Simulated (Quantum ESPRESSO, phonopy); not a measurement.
# Volume dependence of the zone-centre optical mode of diamond: a Grüneisen power law and a soft-mode law tested at 0.97 V₀

## What is wanted

The zone-centre optical mode of diamond, in which the two carbon sublattices vibrate against each other, gives the strong first-order Raman line. Its shift serves to read stress in diamond films, heat spreaders and the anvils of pressure cells. For this a group needs the mode Grüneisen parameter, which ties frequency to volume, and a law that can be trusted somewhat outside the volumes at which it was fitted.

Two laws are set here against computed frequencies at five volumes, from 0.985 to 1.05 of the equilibrium volume $V_0$: the power law is fitted to all five, the soft-mode law is drawn through the first and last. Each then predicts the frequency at $0.97\,V_0$, which neither fit has used.

## The two laws

The mode Grüneisen parameter is defined by

$$\gamma=-\frac{d\ln\omega}{d\ln V}.$$

The first law assumes that $\gamma$ is constant. Integration gives

$$\omega=\omega_0\left(\frac{V}{V_0}\right)^{-\gamma},$$

so that $Y=100\ln(\omega/\omega_0)$ plotted against $X=100\ln(V/V_0)$ is a straight line of slope $-\gamma$.

The second law starts from $\omega^2$, which is a force constant over a mass. Suppose that the force constant is a short-range term falling linearly with volume, less a long-range term that hardly changes. Then

$$\omega^2=\omega_0^2\left[1-2\gamma_0\left(\frac{V}{V_0}-1\right)\right],$$

which vanishes at $V/V_0=1+1/(2\gamma_0)$. This is Cochran's form for soft modes in ionic crystals. In diamond the atoms are alike and the mode carries no dipole to first order, so the long-range electrical term has no counterpart. The law serves only as a rival form.

The two differ in curvature. The power law has $d\gamma/d\ln V=0$, while differentiating the soft-mode law at $V_0$ gives

$$\frac{d\gamma}{d\ln V}=\gamma_0(1+2\gamma_0).$$

## Data

The frequencies are harmonic values for a static lattice, computed with the PBE functional, and $V_0$ is the volume of zero static pressure at that level. The starting structure was taken from the Crystallography Open Database.

| quantity | symbol | value | unit | origin |
| --- | --- | --- | --- | --- |
| withheld volume over V₀ | $v^*$ | 0.97 | – | setting of the series |
| frequency at V₀ | $\omega_0$ | 1294.04 | cm⁻¹ | computed [1] |
| frequency at 0.985 V₀ (first fitted row) | $\omega_a$ | 1313.53 | cm⁻¹ | computed [1] |
| frequency at 1.05 V₀ (last fitted row) | $\omega_b$ | 1233.02 | cm⁻¹ | computed [1] |

[1] Computed: Quantum ESPRESSO runs, post-processed by phonopy 4.10.0, DFT PBE, scalar-relativistic, plane waves, GBRV ultrasoft pseudopotentials.

## Fit of the power law

In the next table $u$ and $w$ are $X$ and $Y$ less their means.

Fitted rows; u = X less its mean, w = Y less its mean; the sums of the last two columns are S_xx and S_xy (computed: Quantum ESPRESSO runs, post-processed by phonopy 4.10.0, DFT PBE, scalar-relativistic, plane waves, GBRV ultrasoft pseudopotentials):

| V/V₀ | ω (cm⁻¹) | P (GPa) | X | Y | u | w | u² | u·w |
| --- | --- | --- | --- | --- | --- | --- | --- | --- |
| 0.985 | 1313.53 | 6.74 | −1.511 | 1.495 | −3.0736 | 3.0404 | 9.447 | −9.345 |
| 1 | 1294.04 | 0.01 | 0.000 | 0.000 | −1.5626 | 1.5454 | 2.442 | −2.415 |
| 1.015 | 1275.16 | −6.26 | 1.489 | −1.470 | −0.0736 | 0.0754 | 0.005 | −0.006 |
| 1.03 | 1256.78 | −12.11 | 2.956 | −2.922 | 1.3934 | −1.3766 | 1.942 | −1.918 |
| 1.05 | 1233.02 | −19.30 | 4.879 | −4.830 | 3.3164 | −3.2846 | 10.999 | −10.893 |
| sum |  |  | 7.813 | −7.727 |  |  | 24.835 | −24.577 |
| mean |  |  | 1.5626 | −1.5454 |  |  |  |  |

The slope is

$$-\gamma=\frac{S_{xy}}{S_{xx}}=\frac{-24.577}{24.835}=-0.9896,$$

hence $\gamma=0.990$. The intercept is

$$a=\bar Y+\gamma\bar X=-1.5454+0.9896\times1.5626=9.49\times10^{-4}.$$

Residuals of the line, Y less (intercept + slope × X) (arithmetic):

| X | Y | line | residual |
| --- | --- | --- | --- |
| −1.511 | 1.495 | 1.4962 | −0.0012 |
| 0.000 | 0.000 | 0.0009 | −0.0009 |
| 1.489 | −1.470 | −1.4726 | 0.0026 |
| 2.956 | −2.922 | −2.9243 | 0.0023 |
| 4.879 | −4.830 | −4.8273 | −0.0027 |

Squaring the five residuals, adding them, dividing by $5-2=3$ and taking the root gives the scatter $s=0.0027$. Both end rows lie below the line, a hint that $\gamma$ grows with volume, though the row at $V_0$ lies below it too.

## Predictions at the withheld volume

For the power law, $X^*=100\ln 0.97=-3.046$, and the line gives

$$Y^*=9.49\times10^{-4}+0.9896\times3.046=3.015,$$

$$\omega^*_{\rm pow}=1294.04\,\exp(0.03015)=1333.65\ \mathrm{cm^{-1}}.$$

The point lies outside the fitted range, so the error of the slope is multiplied by its distance from the mean, $X^*-\bar X=-4.609$:

$$\sigma_{\rm pred}=s\sqrt{1+\frac15+\frac{(X^*-\bar X)^2}{S_{xx}}}=0.0027\sqrt{1+0.2+0.8552}=0.0039.$$

Because $Y$ carries the factor 100, this is an error in per cent of $\omega$, roughly 0.05 cm⁻¹.

For the soft-mode law, a straight line in $\omega^2$ is drawn through the first and last fitted rows. Its slope is

$$c=\frac{1233.02^2-1313.53^2}{1.05-0.985}=-3.154\times10^{6}\ \mathrm{cm^{-2}},$$

and therefore

$$\omega^*_{\rm soft}=\sqrt{1313.53^2+(-3.154\times10^{6})(0.97-0.985)}=1331.42\ \mathrm{cm^{-1}}.$$

This line would reach zero at

$$v_c=1.05-\frac{1233.02^2}{-3.154\times10^{6}}=1.53$$

times $V_0$. So far an extrapolation only measures how fast the force constant falls; it predicts no instability.

## Conversion to pressure

With $B_0=-dP/d\ln V$, taken from the pressures on either side of $V_0$,

$$B_0=\frac{6.74+6.26}{\ln(1.015/0.985)}=433\ \mathrm{GPa},$$

$$\frac{d\omega}{dP}=\frac{\gamma\omega_0}{B_0}=\frac{0.990\times1294.04}{433}=2.96\ \mathrm{cm^{-1}/GPa}.$$

| step | symbol | value | unit |
| --- | --- | --- | --- |
| slope, −γ | $-\gamma$ | −0.9896 | – |
| intercept | $a$ | 9.49×10⁻⁴ | – |
| scatter about the line | $s$ | 0.0027 | – |
| Grüneisen parameter of the power law | $\gamma$ | 0.990 | – |
| X at the withheld volume | $X^*$ | −3.046 | – |
| predicted frequency, power law | $\omega^*_{\rm pow}$ | 1333.65 | cm⁻¹ |
| standard error of Y at the withheld row, which is the error of ω in per cent | $\sigma_{\rm pred}$ | 0.0039 | – |
| slope of ω² in V/V₀ between the first and last fitted rows | $c$ | −3.154×10⁶ | cm⁻² |
| predicted frequency, soft-mode law | $\omega^*_{\rm soft}$ | 1331.42 | cm⁻¹ |
| volume over V₀ at which that law would reach zero | $v_c$ | 1.53 | – |
| bulk modulus from the pressures at 0.985 and 1.015 V₀ | $B_0$ | 433 | GPa |
| pressure coefficient at V₀ | $d\omega/dP$ | 2.96 | cm⁻¹/GPa |

| quantity | model | reference value | unit | model less reference |
| --- | --- | --- | --- | --- |
| frequency at 0.97 V₀, power law | 1333.65 | 1333.53 (a) | cm⁻¹ | +0.12 (+0.0 %) |
| the same, soft-mode law | 1331.42 | 1333.53 (a) | cm⁻¹ | −2.1 (−0.2 %) |

(a) Full calculation of the withheld volume, by Quantum ESPRESSO runs, post-processed by phonopy 4.10.0, DFT PBE, scalar-relativistic, plane waves, GBRV ultrasoft pseudopotentials.

## Answer and its doubt

The power law, with $\gamma=0.990$, predicts the withheld volume better. It is 0.12 cm⁻¹ too high, while the soft-mode law is 2.1 cm⁻¹ too low. The reference is a full calculation at the same level as the fitted rows, so the test judges the form of the laws and not their agreement with nature.

The soft-mode miss can be accounted for. With $\gamma$ near 1, $\omega^2$ goes roughly as $V^{-2}$, a convex curve whose second derivative in $V/V_0$ is about $6\omega_0^2$. A chord continued beyond its end falls below such a curve by half the second derivative times the distances to the two anchor points, about $\tfrac12\times6\times0.015\times0.08\approx0.004$ of $\omega_0^2$. That is 0.2 % in $\omega$, the size and sign found. Nor does the use of two rows decide the ranking: a least-squares line through all five would pass below both end points and, with this spacing, predict a still lower frequency.

The power-law miss is small but more than twice $\sigma_{\rm pred}$. Since the scatter of computed rows is misfit and rounding, not random error, that ratio is only a guide. The sign agrees with the curvature hinted at by the residuals, and the computed value lies between the two predictions, much nearer the power law. The full calculation bears this out: $\gamma$ taken between neighbouring volumes goes from about 0.98 at the compressed end to about 0.99 at the expanded end, a far weaker increase than the soft-mode law requires.

For use on real samples the functional matters more than the fit. PBE tends to make cells too large, and stiffnesses and frequencies too low. In $d\omega/dP$ the low $\omega_0$ and the low $B_0$ pull in opposite directions and partly cancel. A measured line position should replace the computed $\omega_0$ when absolute frequencies are needed.

To do better, one would add rows at stronger compression and fit $d\gamma/d\ln V$ as a second parameter, then check the result against Raman measurements under hydrostatic pressure with an independent pressure gauge.

## Range of validity

- **Volume and stress.** The power law is supported here from 0.97 to 1.05 $V_0$ under uniform strain. Beyond that, the change of $\gamma$ with volume must be included. Uniaxial or biaxial stress splits the threefold degenerate mode, and separate strain coefficients take over from the single $\gamma$.
- **Temperature.** The law gives only the shift due to a change of volume. Zero-point motion and heating also shift the line at fixed volume through anharmonic coupling between phonons. Diamond expands little, so this part cannot be neglected on heating.
- **Size.** The law holds for crystals large enough that the Raman line samples only the zone centre. In grains of a few nanometres, confinement admits other wavevectors, which shift and broaden the line.
- **Doping and coupling.** The law applies to insulating diamond. Under heavy boron doping, coupling to the holes softens the mode and distorts the line, and a shift can no longer be read as strain alone.

Wall times in the study that this comes from, which may hold more runs than are used here (Quantum ESPRESSO's pw.x, PBE, C, 2 atoms, k-mesh 12×12×12, cutoff 45 Ry), all on 4 MPI ranks of Arm Neoverse V2, shared host:

| run | runs | wall time |
| --- | --- | --- |
| cell relaxation | 1 | 3.6 s |
| SCF | 6 | 1.4 to 1.5 s each |

[This study's Quantum ESPRESSO runs used version 7.5.]
